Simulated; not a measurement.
## AlBO3 (R-3c): V_Al, q = −1

Wanted: the geometry of V_Al at charge −1 in AlBO3 (R-3c), and the states that it brings. We take a cell of 80 host atoms with 1 Al taken out.

Method: plane-wave PAW DFT, PBEsol and HSE06; relaxation of a defect supercell at fixed charge in a uniform background.

Most raw output is cut from this account.

In doubt: the hybrid run may have settled on a false gap or state (step 4), so the values of those runs are not to be relied on.

### Step 1. The starting structure

The cell holds 79 atoms: 15 Al, 16 B and 48 O. Its edges and angles: a = 10.516 Å, b = 10.516 Å, c = 10.516 Å, α = 50.4°, β = 50.4°, γ = 50.4°. It derives from AlBO3 (space group R-3c). Nearest the centre at fractional (0.500, 0.500, 0.500): O30 at 1.93 Å, O45 at 1.93 Å, O16 at 1.93 Å, O57 at 1.93 Å, O38 at 1.93 Å, O69 at 1.93 Å, B53 at 2.83 Å, B33 at 2.83 Å. The cell carries charge −1.

Screening for the image-charge correction: ε∞ = (3.35, 3.35, 3.06), ε0 = (8.63, 8.63, 8.51), computed on the host (DFPT, PBEsol).

The cell's shortest repeat is 9.0 Å.

The run is spin-polarised, with the moment locked to 2 μB.

### Step 2. Relaxing the atoms, PBEsol

Random displacements of about 0.05 Å break the site symmetry at the start, so that the relaxation can reach a distorted minimum if there is one. Forces are taken at one point at (¼, ¼, ¼). The cell holds 1 electron more than the neutral one, with a uniform background that keeps it neutral on the whole. The moment is locked at 2 μB to get this spin state; other moments, where tried, are runs of their own.

qm1_M2.relax/input.yaml

```yaml
crystal:
  lattice:
    - [2.23765212, 1.29190906, 4.57913253]
    - [-2.23765212, 1.29190906, 4.57913253]
    - [0.0, -2.58381811, 4.57913253]
  atoms:
    - { symbol: Al, position: [0.0, 0.0, 0.0] }
    - { symbol: Al, position: [0.5, 0.5, 0.5] }
    - { symbol: B, position: [0.25, 0.25, 0.25] }
    - { symbol: B, position: [0.75, 0.75, 0.75] }
    - { symbol: O, position: [0.25, 0.941263, 0.558737] }
    - { symbol: O, position: [0.941263, 0.558737, 0.25] }
    - { symbol: O, position: [0.441263, 0.75, 0.058737] }
    - { symbol: O, position: [0.75, 0.058737, 0.441263] }
    - { symbol: O, position: [0.058737, 0.441263, 0.75] }
    - { symbol: O, position: [0.558737, 0.25, 0.941263] }
  supercell: [2, 2, 2]
  defects: [{ vacancy: 70 }]
total_charge: -1
basis:
  ecutwfc: 420
  xc_grid: 2
hamiltonian:
  xc: pbesol
kpoints:
  mp_grid: { grid: [1, 1, 1], shift: [0.25, 0.25, 0.25] }
magnetization:
  spin_polarized: true
  initial_magnetization: 2
  spin_locking: { lock_magnetization: hard }
scf:
  occupations: { method: fixed }
  max_iter: 100
output:
  forces: true
  charged_corrections:
    epsilon: [3.35, 3.35, 3.06]
    static_epsilon: [8.63, 8.63, 8.51]
    defect_position: [0.5, 0.5, 0.5]
relax:
  f_tol: 0.02
  max_steps: 60
  random_displacement: { amplitude: 0.05, seed: 1337 }
checkpoint:
  write: "../qm1_M2.relax.run"
  compress: false
  write_wavefunctions: true
  write_every: 100000
```

Launch:

```
> dft run input.yaml --threads 32 --pin off --max-ram 84787MiB --backend cuda --events-out ev --progress --plain --runs-dir out --max-vram 78GiB
```

It took 10 s on 1 × NVIDIA GB200 with 32 threads of Arm Neoverse V2, shared host; peak memory 1.5 GiB.

The steps of the relaxation:

| step | energy less that of the first step (eV) | largest force component (eV/Å) |
| --- | --- | --- |
| 1 | 0.0000 | 4.0199 |
| 2 | -2.3071 | 2.6597 |
| 3 | -3.3780 | 0.3519 |
| 4 | -3.4412 | 0.1003 |
| 5 | -3.4476 | 0.0500 |
| 6 | -3.4485 | 0.0099 |

The atoms that moved most (Å, from the sites as typed, ahead of the random displacement, the mean shift of all atoms taken out):

| atom | dx | dy | dz | length |
| --- | --- | --- | --- | --- |
| O30 | -0.084 | 0.000 | -0.147 | 0.169 |
| O69 | -0.042 | 0.074 | 0.146 | 0.169 |
| O45 | 0.043 | 0.073 | -0.146 | 0.169 |
| O57 | 0.085 | 0.000 | 0.146 | 0.169 |
| O38 | -0.042 | -0.073 | 0.146 | 0.169 |
| O16 | 0.043 | -0.073 | -0.146 | 0.169 |
| O29 | -0.017 | 0.005 | -0.044 | 0.048 |
| O65 | -0.004 | 0.017 | 0.044 | 0.047 |

The largest force component ends at 0.0099 eV/Å, within the tolerance of 0.02 eV/Å. The energy fell by 3.45 eV, counted from the randomly displaced start.

The atoms nearest to the centre after the run:

| atom | distance (Å) |
| --- | --- |
| O45 | 2.078 |
| O16 | 2.078 |
| O57 | 2.080 |
| O30 | 2.085 |
| O69 | 2.086 |
| O38 | 2.087 |
| B53 | 2.814 |
| B44 | 2.816 |
| B63 | 2.817 |
| B14 | 2.821 |
| B33 | 2.822 |
| B24 | 2.824 |

### Step 3. Relaxing the atoms, HSE06

A change of functional changes the forces, most of all where a carrier localises, so the structure is relaxed again under HSE06.

The sampling is now the zone centre alone.

qm1_M2.hrelax/input.yaml

```yaml
crystal:
  checkpoint: "../qm1_M2.relax.run"
  host: checkpoint
total_charge: -1
basis:
  ecutwfc: 420
  xc_grid: 2
hamiltonian:
  xc: hse06
kpoints:
  mp_grid: { grid: [1, 1, 1] }
magnetization:
  spin_polarized: true
  initial_magnetization: 2
  spin_locking: { lock_magnetization: hard }
scf:
  occupations: { method: fixed }
  max_iter: 100
output:
  forces: true
  charged_corrections:
    epsilon: [3.35, 3.35, 3.06]
    static_epsilon: [8.63, 8.63, 8.51]
    defect_position: [0.5, 0.5, 0.5]
relax:
  f_tol: 0.03
  max_steps: 40
  escape_saddle: false
checkpoint:
  read: "../qm1_M2.relax.run"
  write: "../qm1_M2.hrelax.run"
  compress: false
  write_wavefunctions: true
  write_every: 100000
```

Wall time 6.7 s (1 × NVIDIA GB200 with 32 threads); peak memory 1.2 GiB.

Residual by cycle:

cycle, log10 residual and a bar from the least value:
```
        1        0.2 ############
       10        0.5 ##############################
       19        0.5 ############################
       28        0.0 #####
       37       -0.1 
       46        0.0 #####
       55        0.0 ######
       64        0.1 ########
       73        0.0 #####
       82        0.0 ######
       91        0.4 ###########################
      100        0.1 #######
```

After 100 cycles the residual stands at 1.2, against 0.59 at cycle 51 and a least value of 0.59. The cap of 100 cycles in the input ended the loop.

The program's message: “Error: did not converge after 100 iterations: dr2 = 1.19e0 (threshold 1.00e-7), under the density mixer `msr1`, which `scf.mixing.algorithm: auto` chose by the deck's other keys (type `scf.mixing.algo …”

### Step 4. Relaxing the atoms

Run again with a Fermi–Dirac width of 0.01 eV in place of fixed occupations.

qm1_M2.hrelax_smeared/input.yaml, as its differences from qm1_M2.hrelax/input.yaml of step 3:

```diff
@@ -16,3 +16,3 @@
 scf:
-  occupations: { method: fixed }
+  occupations: { method: fermi_dirac, width: 0.01 }
   max_iter: 100
@@ -30,3 +30,3 @@
   read: "../qm1_M2.relax.run"
-  write: "../qm1_M2.hrelax.run"
+  write: "../qm1_M2.hrelax_smeared.run"
   compress: false
```

Wall time 2.2 min (1 × NVIDIA GB200 with 32 threads); peak memory 1.8 GiB; 5.3 min of CPU time.

Relaxation path:

| step | energy less that of the first step (eV) | largest force component (eV/Å) |
| --- | --- | --- |
| 1 | 0.0000 | 0.5180 |
| 2 | -0.0770 | 1.2747 |
| 3 | -0.0651 | 1.2141 |
| 4 | -0.1704 | 1.2547 |
| 5 | -0.0793 | 1.4342 |
| 6 | -0.3124 | 0.7617 |
| 7 | -0.3834 | 1.0242 |
| 8 | -0.4363 | 0.7196 |
| 9 | 0.1415 | 2.2757 |
| 10 | -0.4667 | 0.1010 |
| 11 | -0.4685 | 0.0598 |
| 12 | -0.4694 | 0.0250 |

Relaxation steps 3, 5, 9 were tried and not accepted.

The atoms that moved most (Å):

| atom | dx | dy | dz | length |
| --- | --- | --- | --- | --- |
| Al32 | -0.058 | 0.037 | 0.049 | 0.084 |
| Al42 | 0.057 | -0.037 | -0.049 | 0.083 |
| O45 | 0.013 | 0.035 | 0.069 | 0.078 |
| O38 | -0.012 | -0.033 | -0.069 | 0.078 |
| B63 | -0.056 | 0.047 | 0.013 | 0.074 |
| B14 | 0.056 | -0.047 | -0.013 | 0.074 |
| O55 | -0.023 | -0.003 | -0.038 | 0.044 |
| O28 | 0.022 | 0.003 | 0.038 | 0.044 |

The largest force component ends at 0.0250 eV/Å, within the tolerance of 0.03 eV/Å. The energy fell by 0.47 eV.

Neighbours of the ideal centre at the end:

| atom | distance (Å) |
| --- | --- |
| O45 | 2.066 |
| O38 | 2.072 |
| O16 | 2.084 |
| O69 | 2.091 |
| O57 | 2.100 |
| O30 | 2.105 |
| B44 | 2.815 |
| B53 | 2.817 |
| B33 | 2.822 |
| B24 | 2.828 |
| B63 | 2.855 |
| B14 | 2.860 |

### Step 5. Outcome

```yaml
charge: −1
total_moment: 2.00 μB, locked in the input
energy_gained_in_the_first_finished_relaxation_of_this_state_as_set_up: 3.45 eV, from the randomly displaced start
largest_displacement_from_the_ideal_sites_hse06: 0.19 Å, counted against the far atoms
atoms_nearest_to_the_centre_hse06: O 2.07, O 2.07, O 2.08, O 2.09, O 2.10, O 2.10 Å
```

**Reading.** At charge −1 the cell relaxes by 3.45 eV from its start (a figure that depends in part on that start) in its first finished relaxation; after the last one (HSE06) atoms stand up to 0.19 Å from the ideal sites. The energy fell by 3.449 eV from the randomly displaced start; against the sites as typed, O30 ends farthest off, by 0.17 Å, once the mean shift is taken out. Under HSE06, first to last step the energy falls by 0.469 eV; the largest move, 0.08 Å, is that of Al32 and 1 other atom alike. Judged within 0.08 Å, the space group went from R-3 to P-1. Fixed occupations did not converge here, and a width of 0.01 eV did. The character of the states at the filling edge was not obtained, because no run with that analysis finished for this charge. What this leaves open: sampling at the zone centre alone can move energies of charged and open-shell states by tenths of an eV or more in cells of this size; the images are only 9.0 Å apart.

[Logs are printed without paths, hosts, clocks, repeated set-up lines and the standing remarks that a program may print on its own settings, such as how far it seeks lower states.]

[Hosts, paths, dates, database ids (printed as entryN), source tags and the programs' standing remarks are cut or masked in the printed files.]

[A defect's name tells the site on which it was built; relaxed atoms can leave that site.]

[For some hosts the program warned that the k-mesh of the response run may be too coarse for force constants and the static dielectric constant; such warnings are not shown here.]
